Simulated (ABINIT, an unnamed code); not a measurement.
# Sr2MgWO6 (Fm-3m): bands and cutoff in G0W0 with ABINIT

Aim: raise bands and screening cutoff together for Sr2MgWO6 (Fm-3m) and follow gap and time.

Method: LDA and many-body steps on it, plane waves, in ABINIT 10.8.3.

### 1. The starting structure

Symmetry: Fm-3m, No. 225, cubic system. The conventional cell has a = 8.029 Å, b = 8.029 Å, c = 8.029 Å, α = 90.00°, β = 90.00°, γ = 90.00°. Nearest to Sr lie 12 O at 2.84 Å. Nearest to Mg lie 6 O at 2.07 Å. Nearest to W lie 6 O at 1.95 Å. Nearest to O lie 1 W at 1.95 Å and 1 Mg at 2.07 Å and 4 Sr at 2.84 Å. Farther neighbours and most contacts between anions are not listed.

The cell and positions are those that the Materials Project relaxed with its own functionals (PBE, PBE+U or r2SCAN), kept fixed. Spin-orbit coupling is left out unless a step names it.

### 2. Empty states on the mesh, 2×2×2 mesh, 274 bands

This step: ABINIT 10.8.3; DFT, LDA, plane waves, norm-conserving pseudopotentials.

The sums over transitions need many empty states on a uniform mesh; this step solves for them.

The input, run.abi:

```
acell 3*1.0 Angstrom
rprim 
  0.000000000000 4.014636000000 4.014636000000
  4.014636000000 0.000000000000 4.014636000000
  4.014636000000 4.014636000000 0.000000000000
ntypat 4
znucl 38 12 74 8
natom 10
typat 1 1 2 3 4 4 4 4 4 4
xred 
  0.250000000000 0.250000000000 0.250000000000
  0.750000000000 0.750000000000 0.750000000000
  0.500000000000 0.500000000000 0.500000000000
  0.000000000000 -0.000000000000 0.000000000000
  0.757321000000 0.242679000000 0.757321000000
  0.242679000000 0.242679000000 0.757321000000
  0.757321000000 0.757321000000 0.242679000000
  0.757321000000 0.242679000000 0.242679000000
  0.242679000000 0.757321000000 0.242679000000
  0.242679000000 0.757321000000 0.757321000000
pp_dirpath "pseudos"
pseudos "Sr.upf, Mg.upf, W.upf, O.upf"
ecut 38
ngkpt 2 2 2
nshiftk 1
shiftk 0 0 0
kptopt 1
chksymbreak 0
iscf -2
irdden 1
istwfk *1
nband 274
nbdbuf 24
tolwfr 1e-09
nstep 60
prtvol 0
indata_prefix "in"
outdata_prefix "out"
tmpdata_prefix "tmp"
```

The run is started by

```bash
$ OMP_NUM_THREADS=1 mpirun -n 4 abinit run.abi > log
```

Numbers of over 12 decimals in the logs are rounded to 6 here.

The log of the run:

```text
.Version 10.8.3 of ABINIT. v10.8.2 released Aug 2026.

 Symmetries : space group Fm -3 m (#225); Bravais cF (face-center cubic)
[... echo of the input left out ...]
== DATASET  1 ==================================================================
-   mpi_nproc: 4, omp_nthreads: 1 (-1 if OMP is not activated)
-    --> not optimal distribution: autoparal keyword recommended in input file <--

--- !DatasetInfo
iteration_state: {dtset: 1, }
dimensions: {natom: 10, nkpt: 3, mband: 274, nsppol: 1, nspinor: 1, nspden: 1, mpw: 9841, }
cutoff_energies: {ecut:  38.0, pawecutdg:  -1.0, }
[...]
2.93955    2.93955    2.95651    2.95654    2.95654    2.95656    2.96857    2.96858
   2.96861    2.98287    2.98291    2.98321    2.99663    2.99707    3.00920    3.02024
   3.02130    3.02724
 prteigrs : prtvol=0 or 1, do not print more k-points.

== END DATASET(S) ==============================================================
================================================================================

 -outvars: echo values of variables after computation  --------
            nband         274
             nkpt           3
          spgroup         225
 [... the other variables as echoed above ...]

 Calculation completed.
```

Wall time 4.6 min (4 MPI ranks of Arm Neoverse N1, shared host); peak memory 0.48 GiB.

Numbers from this step:

| Property | Result |
| --- | --- |
| gap | 2.654 eV |
| k of the valence top | 0, 0, 0 |
| k of the conduction bottom | 0.5, 0.5, 0 |
| least direct gap | 2.731 eV |
| k points computed | 3 |
| lowest point of the top converged band, above the valence top | 71.2669 eV |

On this mesh the gap is 2.654 eV.

The density comes from a self-consistent run that is not shown.

### 3. Screening, 2×2×2 mesh, 66 bands, screening to 62.6 eV

The RPA dielectric matrix is built and inverted for each q.

This step: RPA screening on LDA, plane waves, norm-conserving pseudopotentials.

Edit run.abi of step 2 so:

```diff
@@ -28,10 +28,11 @@
 chksymbreak 0
-iscf -2
-irdden 1
 istwfk *1
-nband 274
-nbdbuf 24
-tolwfr 1e-09
-nstep 60
-prtvol 0
+occopt 1
+irdwfk 1
+optdriver 3
+nband 66
+ecuteps 2.3
+inclvkb 2
+awtr 1
+symchi 1
 indata_prefix "in"
```

The log of the run:

```text
.Version 10.8.3 of ABINIT. v10.8.2 released Aug 2026.

 Symmetries : space group Fm -3 m (#225); Bravais cF (face-center cubic)
[... echo of the input left out ...]
== DATASET  1 ==================================================================
-   mpi_nproc: 4, omp_nthreads: 1 (-1 if OMP is not activated)

--- !DatasetInfo
iteration_state: {dtset: 1, }
dimensions: {natom: 10, nkpt: 3, mband: 66, nsppol: 1, nspinor: 1, nspden: 1, mpw: 9841, }
cutoff_energies: {ecut:  38.0, pawecutdg:  -1.0, }
electrons: {nelect:   8.00000000E+01, charge:   0.00000000E+00, occopt:   1.00000000E+00, tsmear:   1.00000000E-02, }

 SCREENING: Calculation of the susceptibility and dielectric matrices

 Based on a program developped by R.W. Godby, V. Olevano, G. Onida, and L. Reining.
 Incorporated in ABINIT by V. Olevano, G.-M. Rignanese, and M. Torrent.
.Using double precision arithmetic ; gwpc =  8

[... cell and pseudopotentials left out ...]
--------------------------------------------------------------------------------

 ==== K-mesh for the wavefunctions ====
 Number of points in the irreducible wedge :     3
[... list of points left out ...]
 Together with 48 symmetry operations and time-reversal symmetry
 yields     8 points in the full Brillouin Zone.

 ==== Q-mesh for the screening function ====
 Number of points in the irreducible wedge :     3
[... list of points left out ...]
 Together with 48 symmetry operations and time-reversal symmetry
 yields     8 points in the full Brillouin Zone.

 setmesh: FFT mesh size selected  =    40x   40x   40
          total number of points  =        64000

 vcoul_init : cutoff-mode = AUXILIARY_FUNCTION
 q-points for optical limit:   1
     1)      0.000010    0.000020    0.000030

- screening: taking advantage of time-reversal symmetry
- Maximum band index for partially occupied states nbvw = 40
- Remaining bands to be divided among processors   nbcw = 26
- Number of bands treated by each node ~6

 Number of electrons calculated from density =   80.0000; Expected =   80.0000
 average of density, n =  0.091606
 r_s =    1.3761
 omega_plasma =   29.1956 [eV]

 calculating chi0 at frequencies [eV] :
  1    0.000000E+00    0.000000E+00
  2    0.000000E+00    2.919564E+01

--------------------------------------------------------------------------------
  q-point number  1        q = ( 0.000000, 0.000000, 0.000000) [r.l.u.]
--------------------------------------------------------------------------------
[... chi0 elements left out ...]
 For q-point:  0.000010 0.000020 0.000030
  dielectric constant =   4.9087
  dielectric constant without local fields =   5.9418

  Average fulfillment of the sum rule on Im[epsilon] for q-point    1 :     21.35  [%]
[... wings left out ...]
  q-point number  2        q = ( 0.500000, 0.000000, 0.000000) [r.l.u.]
--------------------------------------------------------------------------------
[... chi0 elements left out ...]
  Average fulfillment of the sum rule on Im[epsilon] for q-point    2 :     29.07  [%]

 [... 1 further q-points ...]
```

Run time: 29 s. Hardware: 4 MPI ranks; peak memory 1.8 GiB.

Numbers from this step:

```
ε∞ with local fields, on this mesh, along the program's q direction : 4.909
the same without local fields                                       : 5.942
plasma frequency                                                    : 29.20 eV
plane waves in the screening matrix                                 : 137
```

Local fields lower ε∞ by 17 %. On a Γ-centred mesh this coarse the value itself is usually too large, while a short band sum pulls it down.

### 4. 66 bands, 62.6 eV

The self-energy is evaluated for the states that the input lists, and the levels follow from it, in one-shot runs by the linearised quasiparticle equation.

This step: G0W0 on LDA, plane waves, norm-conserving pseudopotentials.

Edit run.abi of step 3 so:

```diff
@@ -31,8 +31,17 @@
 irdwfk 1
-optdriver 3
+optdriver 4
 nband 66
+gwcalctyp 0
+ecutsigx 38
+symsigma 1
+nkptgw 2
+kptgw 
+  0.0000000000 0.0000000000 0.0000000000
+  0.5000000000 0.5000000000 0.0000000000
+bdgw 
+  38 43
+  38 43
 ecuteps 2.3
-inclvkb 2
-awtr 1
-symchi 1
+irdscr 1
+ppmodel 1
 indata_prefix "in"
```

The log of the run:

```text
.Version 10.8.3 of ABINIT. v10.8.2 released Aug 2026.

 Symmetries : space group Fm -3 m (#225); Bravais cF (face-center cubic)
[... echo of the input left out ...]
== DATASET  1 ==================================================================
-   mpi_nproc: 4, omp_nthreads: 1 (-1 if OMP is not activated)

--- !DatasetInfo
iteration_state: {dtset: 1, }
dimensions: {natom: 10, nkpt: 3, mband: 66, nsppol: 1, nspinor: 1, nspden: 1, mpw: 9841, }
cutoff_energies: {ecut:  38.0, pawecutdg:  -1.0, }
electrons: {nelect:   8.00000000E+01, charge:   0.00000000E+00, occopt:   1.00000000E+00, tsmear:   1.00000000E-02, }

 SIGMA: Calculation of the GW corrections

 Based on a program developped by R.W. Godby, V. Olevano, G. Onida, and L. Reining.
 Incorporated in ABINIT by V. Olevano, G.-M. Rignanese, and M. Torrent.
.Using double precision arithmetic ; gwpc =  8

[... cell and pseudopotentials left out ...]
--------------------------------------------------------------------------------

 ==== K-mesh for the wavefunctions ====
 Number of points in the irreducible wedge :     3
[... list of points left out ...]
 Together with 48 symmetry operations and time-reversal symmetry
 yields     8 points in the full Brillouin Zone.

 ==== Q-mesh for screening function ====
 Number of points in the irreducible wedge :     3
[... list of points left out ...]
 Together with 48 symmetry operations and time-reversal symmetry
 yields     8 points in the full Brillouin Zone.

 vcoul_init : cutoff-mode = AUXILIARY_FUNCTION
 q-points for optical limit:   1
     1)      0.000010    0.000020    0.000030
 setmesh: FFT mesh size selected  =    60x   60x   60
          total number of points  =       216000

 Number of electrons calculated from density =   80.0000; Expected =   80.0000
 average of density, n =  0.091606
 r_s =    1.3761
 omega_plasma =   29.1956 [eV]

 === KS Band Gaps ===
  >>>> For spin  1
   Minimum direct gap =   2.7313 [eV], located at k-point      :   0.5000  0.5000  0.0000
   Fundamental gap    =   2.6540 [eV], Top of valence bands at :   0.0000  0.0000  0.0000
                                       Bottom of conduction at :   0.5000  0.5000  0.0000
 SIGMA fundamental parameters:
 PLASMON POLE MODEL  1
 number of plane-waves for SigmaX                 9841
 number of plane-waves for SigmaC and W            137
 number of plane-waves for wavefunctions          9841
 number of bands                                    66
 number of independent spin polarizations            1
 number of spinorial components                      1
 number of k-points in IBZ                           3
 number of q-points in IBZ                           3
 number of symmetry operations                      48
 number of k-points in BZ                            8
 number of q-points in BZ                            8
 number of frequencies for dSigma/dE                 9
 frequency step for dSigma/dE [eV]                0.25
 number of omega for Sigma on real axis              0
 max omega for Sigma on real axis  [eV]           0.00
 zcut for avoiding poles [eV]                     0.10

 EPSILON^-1 parameters (SCR file):
 dimension of the eps^-1 matrix on file            137
 dimension of the eps^-1 matrix used               137
 number of plane-waves for wavefunctions          9841
 number of bands                                    66
 number of q-points in IBZ                           3
 number of frequencies                               2
 number of real frequencies                          1
 number of imag frequencies                          1

 matrix elements of self-energy operator (all in [eV])

 Perturbative Calculation

--- !SelfEnergy_ee
iteration_state: {dtset: 1, }
kpoint     : [   0.000,    0.000,    0.000, ]
spin       : 1
KS_gap     :    2.764
QP_gap     :    5.237
Delta_QP_KS:    2.473
data: !SigmaeeData |
     Band     E0 <VxcDFT>   SigX SigC(E0)      Z dSigC/dE  Sig(E)    E-E0       E
       38   6.020 -19.791 -24.489   4.893   0.771  -0.298 -19.640   0.150   6.170
       39   6.020 -19.791 -24.489   4.893   0.771  -0.298 -19.640   0.150   6.170
       40   6.020 -19.791 -24.489   4.893   0.771  -0.298 -19.640   0.150   6.170
       41   8.783 -16.866 -11.368  -2.283   0.816  -0.225 -14.242   2.624  11.407
       42   8.783 -16.866 -11.368  -2.283   0.816  -0.225 -14.242   2.624  11.407
       43   8.783 -16.866 -11.368  -2.283   0.816  -0.225 -14.242   2.624  11.407

--- !SelfEnergy_ee
iteration_state: {dtset: 1, }
kpoint     : [   0.500,    0.500,    0.000, ]
spin       : 1
KS_gap     :    2.731
QP_gap     :    5.272
Delta_QP_KS:    2.541
data: !SigmaeeData |
     Band     E0 <VxcDFT>   SigX SigC(E0)      Z dSigC/dE  Sig(E)    E-E0       E
[...]
41   8.674 -16.558 -10.737  -2.530   0.819  -0.221 -13.862   2.696  11.369
       42   9.836 -18.958 -13.352  -2.232   0.796  -0.256 -16.273   2.685  12.521
       43   9.836 -18.958 -13.352  -2.232   0.796  -0.256 -16.273   2.685  12.521

== END DATASET(S) ==============================================================
================================================================================

 -outvars: echo values of variables after computation  --------
           etotal      0.0000000000E+00
            nband          66
             nkpt           3
          spgroup         225
 [... the other variables as echoed above ...]

 Calculation completed.
```

Run time: 12 s. Hardware: 4 MPI ranks; peak memory 1.4 GiB; 46 s of CPU time.

Numbers from this step:

| Property | Result |
| --- | --- |
| G0W0 gap on the points computed | 5.199 eV |
| starting gap on the mesh | 2.654 eV |
| k of the valence top | 0, 0, 0 |
| k of the conduction bottom | 0.5, 0.5, 0 |
| Z at the valence top | 0.771 |
| Z at the conduction bottom | 0.819 |
| least direct G0W0 gap on the computed points | 5.237 eV |

The gap on the mesh goes from 2.65 eV to 5.20 eV, a correction of +2.55 eV.

### 5. Screening, 2×2×2 mesh, 125 bands, screening to 114.3 eV

This step: RPA screening on LDA, plane waves, norm-conserving pseudopotentials.

Edit run.abi of step 4 so:

```diff
@@ -31,17 +31,8 @@
 irdwfk 1
-optdriver 4
-nband 66
-gwcalctyp 0
-ecutsigx 38
-symsigma 1
-nkptgw 2
-kptgw 
-  0.0000000000 0.0000000000 0.0000000000
-  0.5000000000 0.5000000000 0.0000000000
-bdgw 
-  38 43
-  38 43
-ecuteps 2.3
-irdscr 1
-ppmodel 1
+optdriver 3
+nband 125
+ecuteps 4.2
+inclvkb 2
+awtr 1
+symchi 1
 indata_prefix "in"
```

The log of the run:

```text
.Version 10.8.3 of ABINIT. v10.8.2 released Aug 2026.

 Symmetries : space group Fm -3 m (#225); Bravais cF (face-center cubic)
[... echo of the input left out ...]
== DATASET  1 ==================================================================
-   mpi_nproc: 4, omp_nthreads: 1 (-1 if OMP is not activated)

--- !DatasetInfo
iteration_state: {dtset: 1, }
dimensions: {natom: 10, nkpt: 3, mband: 125, nsppol: 1, nspinor: 1, nspden: 1, mpw: 9841, }
cutoff_energies: {ecut:  38.0, pawecutdg:  -1.0, }
electrons: {nelect:   8.00000000E+01, charge:   0.00000000E+00, occopt:   1.00000000E+00, tsmear:   1.00000000E-02, }

 SCREENING: Calculation of the susceptibility and dielectric matrices

 Based on a program developped by R.W. Godby, V. Olevano, G. Onida, and L. Reining.
 Incorporated in ABINIT by V. Olevano, G.-M. Rignanese, and M. Torrent.
.Using double precision arithmetic ; gwpc =  8

[... cell and pseudopotentials left out ...]
--------------------------------------------------------------------------------

 ==== K-mesh for the wavefunctions ====
 Number of points in the irreducible wedge :     3
[... list of points left out ...]
 Together with 48 symmetry operations and time-reversal symmetry
 yields     8 points in the full Brillouin Zone.

 ==== Q-mesh for the screening function ====
 Number of points in the irreducible wedge :     3
[... list of points left out ...]
 Together with 48 symmetry operations and time-reversal symmetry
 yields     8 points in the full Brillouin Zone.

 setmesh: FFT mesh size selected  =    40x   40x   40
          total number of points  =        64000

 vcoul_init : cutoff-mode = AUXILIARY_FUNCTION
 q-points for optical limit:   1
     1)      0.000010    0.000020    0.000030

- screening: taking advantage of time-reversal symmetry
- Maximum band index for partially occupied states nbvw = 40
- Remaining bands to be divided among processors   nbcw = 85
- Number of bands treated by each node ~21

 Number of electrons calculated from density =   80.0000; Expected =   80.0000
 average of density, n =  0.091606
 r_s =    1.3761
 omega_plasma =   29.1956 [eV]

 calculating chi0 at frequencies [eV] :
  1    0.000000E+00    0.000000E+00
  2    0.000000E+00    2.919564E+01

--------------------------------------------------------------------------------
  q-point number  1        q = ( 0.000000, 0.000000, 0.000000) [r.l.u.]
--------------------------------------------------------------------------------
[... chi0 elements left out ...]
 For q-point:  0.000010 0.000020 0.000030
  dielectric constant =   5.1116
  dielectric constant without local fields =   6.2547

  Average fulfillment of the sum rule on Im[epsilon] for q-point    1 :     45.30  [%]
[... wings left out ...]
  q-point number  2        q = ( 0.500000, 0.000000, 0.000000) [r.l.u.]
--------------------------------------------------------------------------------
[... chi0 elements left out ...]
  Average fulfillment of the sum rule on Im[epsilon] for q-point    2 :     52.47  [%]

 [... 1 further q-points ...]
```

Run time: 80 s. Hardware: 4 MPI ranks; peak memory 2 GiB; 5.3 min of CPU time.

Numbers from this step:

| Quantity | Value |
| --- | --- |
| ε∞ with local fields, on this mesh, along the program's q direction | 5.112 |
| the same without local fields | 6.255 |
| plasma frequency | 29.20 eV |
| plane waves in the screening matrix | 339 |

(Continued in part 2 of 2.)

[Paths, hosts, dates, memory and timing lines, banners, echoed tables and standing remarks are left out of the program output.]

[Logs are printed without paths, hosts, clocks, repeated set-up lines and the standing remarks that a program may print on its own settings, such as how far it seeks lower states.]

[Runs of the session that timed out or met a known fault of the program may be left out.]

[Hosts, paths, dates, database ids (printed as entryN), source tags and the programs' standing remarks are cut or masked in the printed files.]

[G0W0 gaps are taken among the corrected bands and points alone; a level outside them can change the order at an edge.]

[Where the unnamed code stands beside ABINIT at settings called matched, ABINIT's density can come from a denser mesh and the files from another edition; pairs whose starting gaps differed by over 0.03 eV were left out, so agreement reads better than it is.]
